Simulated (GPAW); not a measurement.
**Dielectric function and optical constants of AgBr**

Aim: the dielectric function of AgBr, and the optical constants that follow from it. The cell comes from an older database entry, whose edges can differ from later determinations, mostly by under a per cent.

Main program and level: GPAW 26.7.0; DFT, PBE, plane-wave PAW (GPAW data sets), scalar-relativistic, RPA, optical limit.

The database entry behind the starting cell differs from later determinations by our own check (about 0.6 % short of the room-temperature cell), so it need not match the best structure at ambient conditions.

## 1. The structure

It takes space group Fm-3m (No. 225, cubic). Conventional cell: a = 5.740 Å, b = 5.740 Å, c = 5.740 Å, α = 90.00°, β = 90.00°, γ = 90.00°. Nearest to Ag lie 6 Br at 2.87 Å. Br has 6 Ag at 2.87 Å nearest. Farther neighbours and most contacts between anions are not listed.

Structure file:

```cif
data_structure
_symmetry_space_group_name_H-M 'Fm-3m'
_symmetry_Int_Tables_number 225
_cell_length_a 5.7403
_cell_length_b 5.7403
_cell_length_c 5.7403
_cell_angle_alpha 90.000
_cell_angle_beta 90.000
_cell_angle_gamma 90.000
_cell_volume 189.15
loop_
_atom_site_label
_atom_site_type_symbol
_atom_site_symmetry_multiplicity
_atom_site_Wyckoff_symbol
_atom_site_fract_x
_atom_site_fract_y
_atom_site_fract_z
_atom_site_occupancy
Ag1 Ag 4 a 0.00000 0.00000 0.00000 1
Br1 Br 4 b 0.50000 0.00000 0.00000 1
```

## 2. Dielectric function, RPA

Local fields let the induced charge screen the field inside the cell, which as a rule lowers ε, most along directions where the density is uneven.

Input file df.py:

```python
from gpaw.response.df import DielectricFunction

df = DielectricFunction('full.gpw', frequencies={'type': 'nonlinear', 'domega0': 0.03, 'omega2': 8},
                        ecut=50,
                        eta=0.15,
                        nbands=36,
                        txt='df.txt')
for direction in ['x', 'z']:
    df.get_dielectric_function(xc='RPA', direction=direction, filename=f'df_{direction}.csv')
```

Started as:

```sh
$ OMP_NUM_THREADS=1 python df.py
```

Log:

```text
Using integrator: PointIntegrator
NonLinearFrequencyDescriptor(from 0.000 to 92.916 eV, 534 points)
Nonperiodic BCs:  [False False False]
Using integrator: PointIntegrator
NonLinearFrequencyDescriptor(from 0.000 to 92.916 eV, 534 points)
Nonperiodic BCs:  [False False False]

Calculating chi0 body with:
    Ground state adapter containing:
    Number of spins: 1
    Number of kpoints: 1000
    Number of irreducible kpoints: 47
    Number of completely occupied states: 12
    Number of partially occupied states: 12

    Linear response parametrization:
    q_c: [0.0, 0.0, 0.0]
    Number of frequency points: 534
    Planewave cutoff: 50.0
    Number of bands: 36
    Number of planewaves: 27
    Broadening (eta): 0.15

Integrating chi0 body.

Symmetries of q_c:
    Direct symmetries (Uq -> q): 48
    Indirect symmetries (TUq -> q): 0
In total 48 allowed symmetries.

47 groups of equivalent kpoints. 95.3% reduction.

Integral kind: spectral function

Calculating chi0 optical extensions with:
    Ground state adapter containing:
    Number of spins: 1
    Number of kpoints: 1000
    Number of irreducible kpoints: 47
    Number of completely occupied states: 12
    Number of partially occupied states: 12

    Linear response parametrization:
    Number of frequency points: 534
    Planewave cutoff: 50.0
    Number of bands: 36
    Number of planewaves: 27
    Broadening (eta): 0.15
Integrating chi0 head and wings.

Symmetries of q_c:
    Direct symmetries (Uq -> q): 48
    Indirect symmetries (TUq -> q): 0
In total 48 allowed symmetries.

47 groups of equivalent kpoints. 95.3% reduction.

Integral kind: spectral function wings
```

The job ended after 13 s (1 thread of Intel Xeon Platinum 8488C (Sapphire Rapids), shared host; peak memory 0.24 GiB).

This step gave:

| Property | Result |
| --- | --- |
| electronic dielectric constant ε∞, mean over x, y and z (by symmetry where fewer were run) | 5.763 |
| main peak of Im epsilon, first axis | 4.400 eV |

Some rows of df_x.csv (energy; Re and Im without local fields; Re and Im with them):

```text
0.000000, 6.178643, -0.000000, 5.762492, -0.000000
0.429336, 6.216482, 0.026891, 5.798650, 0.025710
0.878195, 6.342886, 0.059300, 5.919606, 0.056815
1.347938, 6.594195, 0.105655, 6.160834, 0.101661
1.840057, 7.057110, 0.190564, 6.607821, 0.184845
2.356191, 8.010470, 0.472274, 7.538914, 0.466251
2.898142, 8.753649, 2.304114, 8.232734, 2.329699
3.467895, 9.785801, 4.059021, 9.126828, 4.085386
4.067647, 8.830654, 8.554532, 7.926728, 8.217680
4.699832, 2.996071, 9.898539, 2.562084, 9.332168
5.367152, 1.006426, 4.996065, 0.507030, 4.730609
6.072622, 1.867333, 4.352512, 1.233926, 3.847914
6.819608, 1.849247, 3.377172, 1.258012, 2.894565
7.611886, 1.697479, 4.843970, 1.336990, 4.038269
8.453705, 0.450852, 4.271890, 0.266187, 3.384845
9.349861, 0.578559, 3.764442, 0.695176, 2.721283
10.305790, -0.321226, 3.531999, 0.171370, 2.796736
11.327680, -0.856987, 2.640730, -0.174394, 2.181183
12.422601, -1.089199, 1.583443, -0.474389, 1.759908
13.598673, -0.180494, 1.076723, -0.041392, 1.046355
```

Values under the direct gap are tails of Lorentzian lines. Im ε, E ∥ x or z against photon energy; read off at these points:

```csv
photon energy (eV),"Im ε, E ∥ x or z"
0.00,0
0.50,0.0302
1.00,0.0668
1.50,0.121
2.00,0.232
2.50,0.746
3.00,2.35
3.50,4.27
4.00,7.89
4.38,10.6
4.50,9.84
5.00,6.79
5.50,4.64
6.00,3.83
6.50,3.46
7.00,3.00
7.50,3.94
7.91,4.09
8.00,3.85
8.50,3.31
9.00,2.79
9.50,2.89
10.00,2.75
10.50,2.80
11.00,2.18
11.50,2.11
12.00,1.95
12.50,1.67
13.00,1.30
13.50,0.983
```

Table of Re ε, E ∥ x or z by photon energy:

```csv
photon energy (eV),"Re ε, E ∥ x or z"
0.0,5.76
0.5,5.81
1.0,5.97
1.5,6.27
2.0,6.82
2.5,7.95
3.0,8.09
3.5,9.04
4.0,8.79
4.5,3.44
5.0,-0.467
5.5,1.01
6.0,1.000
6.5,0.309
7.0,1.51
7.5,1.69
8.0,0.509
8.5,0.264
9.0,0.279
9.5,0.590
10.0,0.219
10.5,-0.173
11.0,0.0273
11.5,-0.219
12.0,-0.0965
12.5,-0.501
13.0,-0.379
13.5,-0.0803
```

Values under the direct gap are tails of Lorentzian lines. Loss function −Im 1/ε at q → 0, E ∥ x or z against energy loss; read off at these points:

```csv
energy loss (eV),"loss function −Im 1/ε at q → 0, E ∥ x or z"
0.00,0
0.50,8.9e-4
1.00,0.00187
1.50,0.00309
2.00,0.00497
2.50,0.0117
3.00,0.0331
3.50,0.0427
4.00,0.0565
4.50,0.0906
5.00,0.147
5.50,0.206
6.00,0.245
6.50,0.287
6.66,0.318
7.00,0.266
7.50,0.214
8.00,0.256
8.50,0.300
9.00,0.354
9.50,0.332
10.00,0.362
10.50,0.355
11.00,0.460
11.50,0.468
12.00,0.513
12.50,0.550
13.00,0.708
13.43,1.02
13.50,1.01
```

Values under the direct gap are tails of Lorentzian lines. The Im ε, E ∥ x or z by photon energy; read off at these points:

```csv
photon energy (eV),without local fields,with local fields
0.000,0,0
0.250,0.0154,0.0147
0.500,0.0316,0.0302
0.750,0.0493,0.0472
1.000,0.0696,0.0668
1.250,0.0943,0.0906
1.500,0.126,0.121
1.750,0.170,0.165
2.000,0.238,0.232
2.250,0.368,0.361
2.500,0.750,0.746
2.750,1.62,1.62
3.000,2.33,2.35
3.250,2.51,2.52
3.500,4.24,4.27
3.750,5.01,4.94
4.000,8.17,7.89
4.250,9.61,9.02
4.380,11.3,10.6
4.500,10.4,9.84
4.750,9.97,9.42
5.000,7.04,6.79
5.250,5.59,5.29
5.500,4.95,4.64
5.750,4.80,4.39
6.000,4.27,3.83
6.250,5.02,4.36
6.500,3.88,3.46
6.750,3.33,2.87
7.000,3.62,3.00
7.250,4.18,3.40
7.500,4.80,3.94
7.750,4.83,3.98
7.847,4.99,4.08
8.000,4.69,3.85
8.250,4.54,3.61
8.500,4.23,3.31
8.750,4.03,3.07
9.000,3.67,2.79
9.250,3.53,2.57
9.500,3.84,2.89
9.750,3.77,2.96
10.000,3.58,2.75
10.250,3.54,2.78
10.500,3.41,2.80
10.750,2.85,2.28
11.000,2.92,2.18
11.250,2.74,2.24
11.500,2.49,2.11
11.750,2.17,1.87
12.000,2.22,1.95
12.250,1.90,1.95
12.500,1.46,1.67
12.750,1.28,1.41
13.000,1.12,1.30
13.250,0.980,1.09
13.500,0.995,0.983
13.750,1.07,1.07
```

The reflectivity at normal incidence, E ∥ x or z has structure finer than the step of the table below, so its rows give means over 0.25 eV, whole bins alone (the curve runs from 0 to 14.0 eV). Peaks (eV: height): 4.887: 39.1, 6.387: 26.3, 7.966: 24.7, 10.591: 25.7, 11.633: 23.5, 12.585: 27.4.

Table of reflectivity at normal incidence, E ∥ x or z by photon energy; means over each step:

photon energy (eV), reflectivity at normal incidence, E ∥ x or z (%) and a bar from the least value:
```
     0.25       17.0 #
     0.50       17.1 #
     0.75       17.3 #
     1.00       17.6 #
     1.25       17.9 ##
     1.50       18.4 ###
     1.75       19.1 ####
     2.00       20.0 #####
     2.25       21.1 #######
     2.50       22.8 #########
     2.75       24.4 ###########
     3.00       24.3 ###########
     3.25       26.0 #############
     3.50       28.0 ################
     3.75       29.4 ##################
     4.00       32.8 #######################
     4.25       34.7 ##########################
     4.50       36.8 #############################
     4.75       37.6 ##############################
     5.00       36.7 #############################
     5.25       30.2 ####################
     5.50       26.3 ##############
     5.75       25.8 #############
     6.00       22.7 #########
     6.25       24.2 ###########
     6.50       23.5 ##########
     6.75       17.5 #
     7.00       16.6 
     7.25       18.0 ##
     7.50       20.8 ######
     7.75       22.7 #########
     8.00       24.0 ###########
     8.25       23.2 #########
     8.50       23.5 ##########
     8.75       22.5 #########
     9.00       21.0 ######
     9.25       18.4 ###
     9.50       19.4 ####
     9.75       21.2 #######
    10.00       21.3 #######
    10.25       21.7 #######
    10.50       24.6 ###########
    10.75       24.2 ###########
    11.00       21.0 ######
    11.25       22.4 ########
    11.50       23.1 #########
    11.75       22.3 ########
    12.00       21.3 #######
    12.25       24.6 ###########
    12.50       26.8 ###############
    12.75       25.5 #############
    13.00       25.5 #############
    13.25       25.2 ############
    13.50       20.0 #####
    13.75       19.3 ####
```

From ε follow the optical constants at some laser and lamp lines:

```csv
wavelength (nm),n,k,R (%),1/α
1550,2.43,0.010,17.3,12 µm
800,2.51,0.026,18.6,2.5 µm
633,2.60,0.042,19.8,1.2 µm
532,2.73,0.080,21.6,530 nm
405,2.87,0.403,24.2,80 nm
308,3.18,1.279,33.4,19 nm
193,1.46,1.349,25.8,11 nm
```

Below the direct gap, k and the depth come from the tails of the Lorentzian lines, not from transitions.

Rows near the edge hang on the gap, which this functional as a rule makes too small, and phonon-assisted absorption is left out.

## 3. Summary of results

```yaml
electronic_dielectric_constant_eps_infinity_mean_over_x_y_and_z_by_symmetry_where_fewer_were_run_rpa: 5.76
main_peak_of_im_epsilon_first_axis: 4.40 eV
```

**Reading.** At this level (PBE, RPA) AgBr has ε∞ = 5.76 and n = 2.43 at 1550 nm, and Im ε peaks at 4.4 eV. Local fields change the static value along x from 6.18 to 5.76 (-7 %). Distinct maxima of Im ε, read by a parabola through the highest points, lie at 4.40 eV (11), 6.29 eV (4.4), 7.88 eV (4.1) and 9.69 eV (3.0). Excitons and phonon-assisted transitions are missing; PBE gaps are as a rule too small, which pulls the onset down and ε∞ up. The sum runs over mesh points, so small or evenly spaced maxima can still be ripples of the mesh. In this version of GPAW the matrix elements of the optical limit are incomplete, which can lower ε − 1 by up to a tenth where first-row anions or d states rule, and shift it by more in d metals.

[Machine, clock and banner lines and Python warnings are left out of the logs.]

[Logs are printed without paths, hosts, clocks, repeated set-up lines and the standing remarks that a program may print on its own settings, such as how far it seeks lower states.]

[Hosts, paths, dates, database ids (printed as entryN), source tags and the programs' standing remarks are cut or masked in the printed files.]
